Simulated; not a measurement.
# Charge state +1 of H_i (bond centre, by F) in KF (Fm-3m), part 2 of 2

Aim: the structure, spin and electronic states of H_i (bond centre, by F) in KF (Fm-3m) with charge +1. The model is a cell of 54 host atoms with 1 H put in.

Plane-wave PAW DFT, PBEsol; relaxation and single points of a defect supercell at fixed charge in a uniform background.

So far. Step 2 (Relaxing the atoms, PBEsol): Among the atoms that came to bonding distance: F12–H55 1.15 Å (from 2.97).

**3. Levels and charges at this geometry**

Level of this step: plane-wave PAW DFT, PBEsol; single point of a charged defect supercell on the structure relaxed with PBEsol; PAW set soft_1.

The relaxed structure is kept and the sampling changed to a 2×2×2 shifted mesh. This run also reports how far each state near the gap is spread.

The sampling is now a 2×2×2 shifted mesh.

The input, qp1.point/input.yaml:

```yaml
crystal:
  checkpoint: "../qp1.relax.run"
  host: checkpoint
total_charge: 1
basis:
  ecutwfc: 420
  xc_grid: 2
hamiltonian:
  xc: pbesol
  pseudopotentials: { kind: paw, paw: { folder: soft_1 }, xc_functional: pbe }
kpoints:
  mp_grid: { grid: [2, 2, 2], shift: [0.5, 0.5, 0.5] }
scf:
  occupations: { method: fermi_dirac, width: 0.01 }
  max_iter: 60
output:
  forces: true
  eigenvalues: true
  charged_corrections:
    epsilon: 2.02
    static_epsilon: 6.21
    defect_position: [0.416667, 0.583333, 0.583333]
  eigenstates: { localisation: true }
  populations: true
  band_densities: [{ bands: [v1, v1] }, { bands: [c1, c1] }]
  write_density: true
  write_potential: true
  volumetric_format: npy
checkpoint:
  read: "../qp1.relax.run"
  write: "../qp1.point.run"
  compress: false
  write_wavefunctions: false
  write_every: 100000
```

On the command line:

```sh
$ dft run input.yaml --threads 4 --pin off --max-ram 7536MiB --backend cpu --events-out ev --progress --plain --runs-dir out
```

Numbers of over 12 decimals in the logs are rounded to 6 here.

Log:

```text
[...]
crystal.checkpoint: the structure is that of <dir>, a `relax` run, at its step 15: its result, under pbesol at a charge of 1 e; 55 atoms read, 0 with a starting moment; crystal.structure_sha256 for this input is
[...]
Crystal: 55 atoms, lattice volume = 1009.949 Å³
Basis set: ecut = 420 eV, 19795 PW (Γ), exchange–correlation on 160×160×160 points (8 copies of the dense FFT grid, shifted against one another)
Bands: 271, of which v1, the nominal top of the filled ones, is band 216 counted from 1 (215 counted from 0)
Symmetry: 1 space group operations
[...]
k-points: 4 of 8 (time reversal used)
[...]
SCF iter   4: F=-62635.943927 eV  HF=-62635.943927 eV  |F-HF|=5.91e-8  |Δ(HF+E_count)|=   2.75e-7  Δρ=3.66e-6  dr2=7.58e-8  ethr=2.31e-11  ⟨swp⟩=15.5  Hψ=8799  notcnv=0
SCF 1 converged in 4 iterations: F = -62635.943927 eV  dr2 = 7.58e-8
[...]
SCF converged after 4 iterations
Free energy (F): -62635.943927 eV
[...]
Internal energy: -62635.943927 eV  (E = F + TS)
E sigma→0 (E₀):  -62635.943927 eV
Fermi energy:    4.674134 eV
[...]
--- Forces (eV/Å), atoms counted from 1 ---
  atom   1  K      0.00243384     0.00075569    -0.00157167
  atom   2  F     -0.00058579     0.00163630     0.00050631
  [... 9 atoms left out ...]
  atom  12  F     -0.01516458    -0.00084405     0.01436601
  [... 3 atoms left out ...]
  atom  16  F      0.00057323    -0.00191804     0.00016616
  [... 11 atoms left out ...]
  atom  28  F      0.01354347    -0.00135781    -0.01473747
  [... 1 atom left out ...]
  atom  30  F      0.00145840     0.00159905     0.00142377
  [... 2 atoms left out ...]
  atom  33  K      0.00098715    -0.00168320     0.00039218
  atom  34  F     -0.00026497     0.00002523    -0.00113412
  atom  35  K     -0.00150679    -0.00083207     0.00047341
  [... 11 atoms left out ...]
  atom  47  K      0.00005989     0.00231321    -0.00065452
  [... 3 atoms left out ...]
  atom  51  K      0.00005205    -0.00000678     0.00011472
  [... 3 atoms left out ...]
  atom  55  H      0.00730987     0.00214082    -0.00443647
  max |Σ_I F_I| component: 1.18e-5 eV/Å
--- Charged-cell corrections in eV (Makov–Payne, q = +1.000 e, ε = 2.020 of the electrons, 6.210 with the ions) ---
[...]
E_corr1          = +1.026070  (monopole, q²α_M/2εL)
  F Makov-Payne    = n/a  (the rows are of the electrons' constant alone; dft place-levels tells what screens the charge)
[...]
--- Band table (eV) ---
[...]
[... further k-points left out ...]
--- Löwdin populations: 55 sites ---
  site symbol       q [e]
     0      K      8.1407
     1      F      7.7720
  [... 9 atoms left out ...]
    11      F      7.5804
  [... 3 atoms left out ...]
    15      F      7.7714
  [... 11 atoms left out ...]
    27      F      7.5795
  [... 1 atom left out ...]
    29      F      7.7714
  [... 2 atoms left out ...]
    32      K      8.1396
    33      F      7.7732
    34      K      8.1296
  [... 11 atoms left out ...]
    46      K      8.1396
  [... 3 atoms left out ...]
    50      K      8.1340
  [... 3 atoms left out ...]
    54      H      0.5884
  spilling = 0.005104 (of n_electrons = 432.000000)
--- Band densities, each state counted as filled ---
  window                                       electrons  max residual (eV)  cut levels
  bands: [v1, v1]                               2.000000             1.2e-9           0
  bands: [c1, c1]                               2.000000             4.2e-5           0
```

Elapsed: 74 s, on 4 threads of Intel Xeon Platinum 8259CL at 2.50GHz (Skylake/Cascade Lake), shared host; peak memory 4.7 GiB; 4.6 min of CPU time.

Under PBEsol at a 2×2×2 shifted mesh the largest force component on this structure is 0.02 eV/Å.

States next to the filling edge at the first k-point, on the run's own zero (eigenstates.tsv). The participation number counts the atoms that a state is spread over, of 55; bands count from 0.

```
spin  band  energy (eV)  occupation  participation  largest share on  share
both   210        1.510        2.00           17.5                F4   0.11
both   211        1.522        2.00           10.3                F4   0.19
both   212        1.532        2.00           19.5                F4   0.09
both   213        1.550        2.00           18.7               F52   0.07
both   214        1.554        2.00           17.9                F4   0.11
both   215        1.571        2.00           18.8               F20   0.07
both   216        7.768        0.00           49.3               F12   0.04
both   217        9.056        0.00           45.9               F12   0.05
both   218        9.308        0.00           20.0               F28   0.09
both   219        9.688        0.00           42.9               K19   0.03
both   220        9.835        0.00           49.1               K35   0.03
```

Under PBEsol at the first k-point of a 2×2×2 shifted mesh, the highest filled state is spread over 19 of 55 atoms, and the lowest empty one, 6.20 eV above it, is spread over 49 of 55 atoms.

Valence electrons by atom (Löwdin), nearest atoms first, with the excess over far atoms of the same element, which can also hold differences between inequivalent host sites (the log counts sites from 0):

| atom | distance from the centre (Å) | electrons | excess |
| --- | --- | --- | --- |
| F28 | 0.95 | 7.580 | -0.193 |
| H55 | 1.28 | 0.588 | - |
| K35 | 1.71 | 8.130 | -0.011 |
| F12 | 2.25 | 7.580 | -0.192 |
| F30 | 2.95 | 7.771 | -0.001 |
| F16 | 2.96 | 7.771 | -0.001 |
| K47 | 2.97 | 8.140 | -0.001 |
| K33 | 2.99 | 8.140 | -0.001 |

Smooth density of the highest filled band in the bc plane at fractional x = 0.417, through the centre, with atoms of F within 0.45 Å of it.

Ten steps, logarithmic in the rise over the least value, from '_' (0.00 × 1e-2 Å⁻³) to '@' (1.69 × 1e-2 Å⁻³), each cell a mean:
```
::..::======--....----::..::======--....----..::====++==::..::--
::..--++######++::..--::..--++####**++::..::..::++######**==::::
....::++%%@@@@%%++--......::++%%@@@@##++::..__::==##@@@@@@##++::
::__..--**%%@@%%##==::____..==**%%@@%%**==::__..--++##@@@@%%**==
::..__..--==++++++==::..____..--==++++==--::..__..::--==**##**++
::..____........::::::..______..............________..__..--==--
..__________________..______________________________________....
________________________________________________________________
________________________________________________________________
______......__________________......________________......______
______..........______________....::..______________..::::::..__
________..........____________________________________::----::__
______________....______________________________________..::....
________________________________________________________________
________________________________________________________________
____....::....__....____....::::..____________....::....____....
::..::======--::..::--....--==++==--..__......::--==++==::..::--
--..::++######++::..--::..--**####**==::......::==**####**--..::
....::==##@@@@%%++::......::++%%@@@@##==::..__..--**%%@@%%**==..
____..::++%%@@%%##==::____..--++##%%##++--..____..==**%%%%##++::
..____..::--++**++==::..____..::--======--::______..::--++++==--
..________........::..________________..::..______________..::..
____________________..__________________....__________________..
..__........____........__........____..::..__....::....__..::::
```
Columns run along b (11.3 Å), rows up along c (11.3 Å). Atoms in or near the plane, at fractional coordinates: F at (0.50, 0.56).

Smooth density of the lowest empty band in the bc plane at fractional x = 0.417, through the centre, with atoms of F within 0.45 Å of it.

Ten steps, logarithmic in the rise over the least value, from '_' (0.02 × 1e-2 Å⁻³) to '@' (3.18 × 1e-2 Å⁻³), each cell a mean:
```
__..::--------::........::--====----::__....__::--------::..__..
____::::::::::::..__......::--::::::::..______..::::....::..____
::::::::..____..::::::..::::::..____..::::::::::::..______..::::
--------::______::--==========::..____::--====----::..______::--
========--::....::--==++++++++==--::..::--==========--......::--
==========----::--==++++++++++++++==--::--============--::..::--
--========--::..::--==++++******++++==::::::--========--::....::
..--======--::__..::--++++++++++++++==--__....--========::______
__..--------::__....::====--::------====::......::--------..__..
____::--::::::......::--==----%%@@**::====::......::::::::::..__
....::::::..__..::----==++==::##@@@@==--++++==--::::......::::::
--------::..____::--==++++**++--==++::--++++++++==--::..__..::--
----------::::..::--==++******++++==--==++******++++==::....::--
----====------::::--==++++**********++++********++++====--::::--
------==------::::::--==++++******++++++++++****++++++==--::..::
..::----------..____..--====++++++++==----==++++++++====--..____
____::------::::__....__::--========--......::--====------..__..
____..::::::::::..______..::::::::::::::..__..::::::..::::::____
....::::..____....::....::::::..____..::::::::::::..______::::::
--------::______..::----------::..____::----------::..____..::--
--====----::..__..::--==========--::..::----======----::..::::--
==========----::::----============--::::----========----::::::--
--==========----------============--::..::----========--::....::
..----======----::::::--==========--..____..::----==----::______
```
Columns run along b (11.3 Å), rows up along c (11.3 Å). Atoms in or near the plane, at fractional coordinates: F at (0.50, 0.56).

Valence density in the bc plane at fractional x = 0.417, through the centre, with atoms of F within 0.45 Å of it. It is the smooth field of the valence electrons, not physical close to the nuclei.

Ten steps, logarithmic in the rise over the least value, from '0' (0.01 × 1e0 e/Å³) to '9' (8.35 × 1e0 e/Å³), each cell a mean:
```
53111112466531111124554211111356
43212222345542122212444212222234
22123443223322234432122212343212
00012454211110124543100001344321
00001233210000012332100000123321
00000112210000000122110000011211
10000123210000000012332100001232
31000134542111221112454310002455
53111134654213565312456531111356
54212223454313689742245432221234
22212332222211489963112322333212
00012343211000146753100011234321
00001223210000012332100000123221
00000011110000000111000000001111
10000012221000000122210000001222
32000012454210000134432000002344
54210012456431111124553211111356
54212221245532223222443212322235
33212333223321234432122112443212
11112344311110124442100001344311
00000233210000012332100000123210
00000012210000000121100000011211
10000012332100000123320000012332
31000013555310000134542100012455
```
Columns run along b (11.3 Å), rows up along c (11.3 Å). Atoms in or near the plane, at fractional coordinates: F at (0.50, 0.56).

From the caveats of place-levels on the PBEsol run of this state at a 2×2×2 shifted mesh, each cut to its opening words:

- charge +1: it parts from the run at its places by a charge that spreads by about 3.9 Å along one vector (1.6 Å or more is wide), by its potential at epsilon 2.02, taken [...]
- charge +1: its alignment with the host at atomic sites is doubtful: the cell is too small to show whether the defect's potential has decayed: take a larger one
- charge +1: the far atoms show a dipole or second moment of the defect's charge, for which the correction takes or leaves out 0.278 eV: further moments aren't read, and [...]

**4. What came out**

```yaml
charge: +1
total_moment: none, the run has no spin polarisation
energy_gained_in_the_first_finished_relaxation_of_this_state_as_set_up: 4.63 eV, from the start as set up
largest_displacement_from_the_places_given_at_the_start: 1.29 Å
neighbours_of_h55: F 1.15, F 1.15, K 2.36, K 2.36, K 3.24, K 3.24, K 3.25, K 3.25, F 3.25, F 3.26, F 3.26, F 3.26 Å
highest_filled_state_at_the_first_k_point: spread over 19 of 55 atoms
lowest_empty_state_at_the_first_k_point: 6.20 eV above it, spread over 49 of 55 atoms
```

In words: At charge +1 the cell relaxes by 4.63 eV from its start (a figure that depends in part on that start) in its first finished relaxation; after the last one (PBEsol) atoms stand up to 1.29 Å from the places given at the start; at the first k-point the highest filled state is spread over 19 of 55 atoms and the lowest empty one lies 6.20 eV above it. place-levels (PBEsol) holds charge +1 at 0 μB, and puts (+1/0) at 5.18 eV (no change of the lowest state) above the valence top, with a gap of 6.15 eV. The energy fell by 4.632 eV from the randomly displaced start; against the sites as typed, H55 ends farthest off, by 1.29 Å, once the mean shift is taken out. H55 ends 1.28 Å from where it was put, so the defect's name tells the start alone. Against a neutral run at the same places, place-levels reads the difference in charge as wide (3.86 Å where it is widest against the cell, wide from 1.59 Å); the carrier so read can be that of either run. Keep in mind: PBEsol makes the gap too small and tends to spread out bound carriers.

[Logs are printed without paths, hosts, clocks, repeated set-up lines and the standing remarks that a program may print on its own settings, such as how far it seeks lower states.]

[Hosts, paths, dates, database ids (printed as entryN), source tags and the programs' standing remarks are cut or masked in the printed files.]

[A defect's name tells the site on which it was built; relaxed atoms can leave that site.]

[For some hosts the program warned that the k-mesh of the response run may be too coarse for force constants and the static dielectric constant; such warnings are not shown here.]
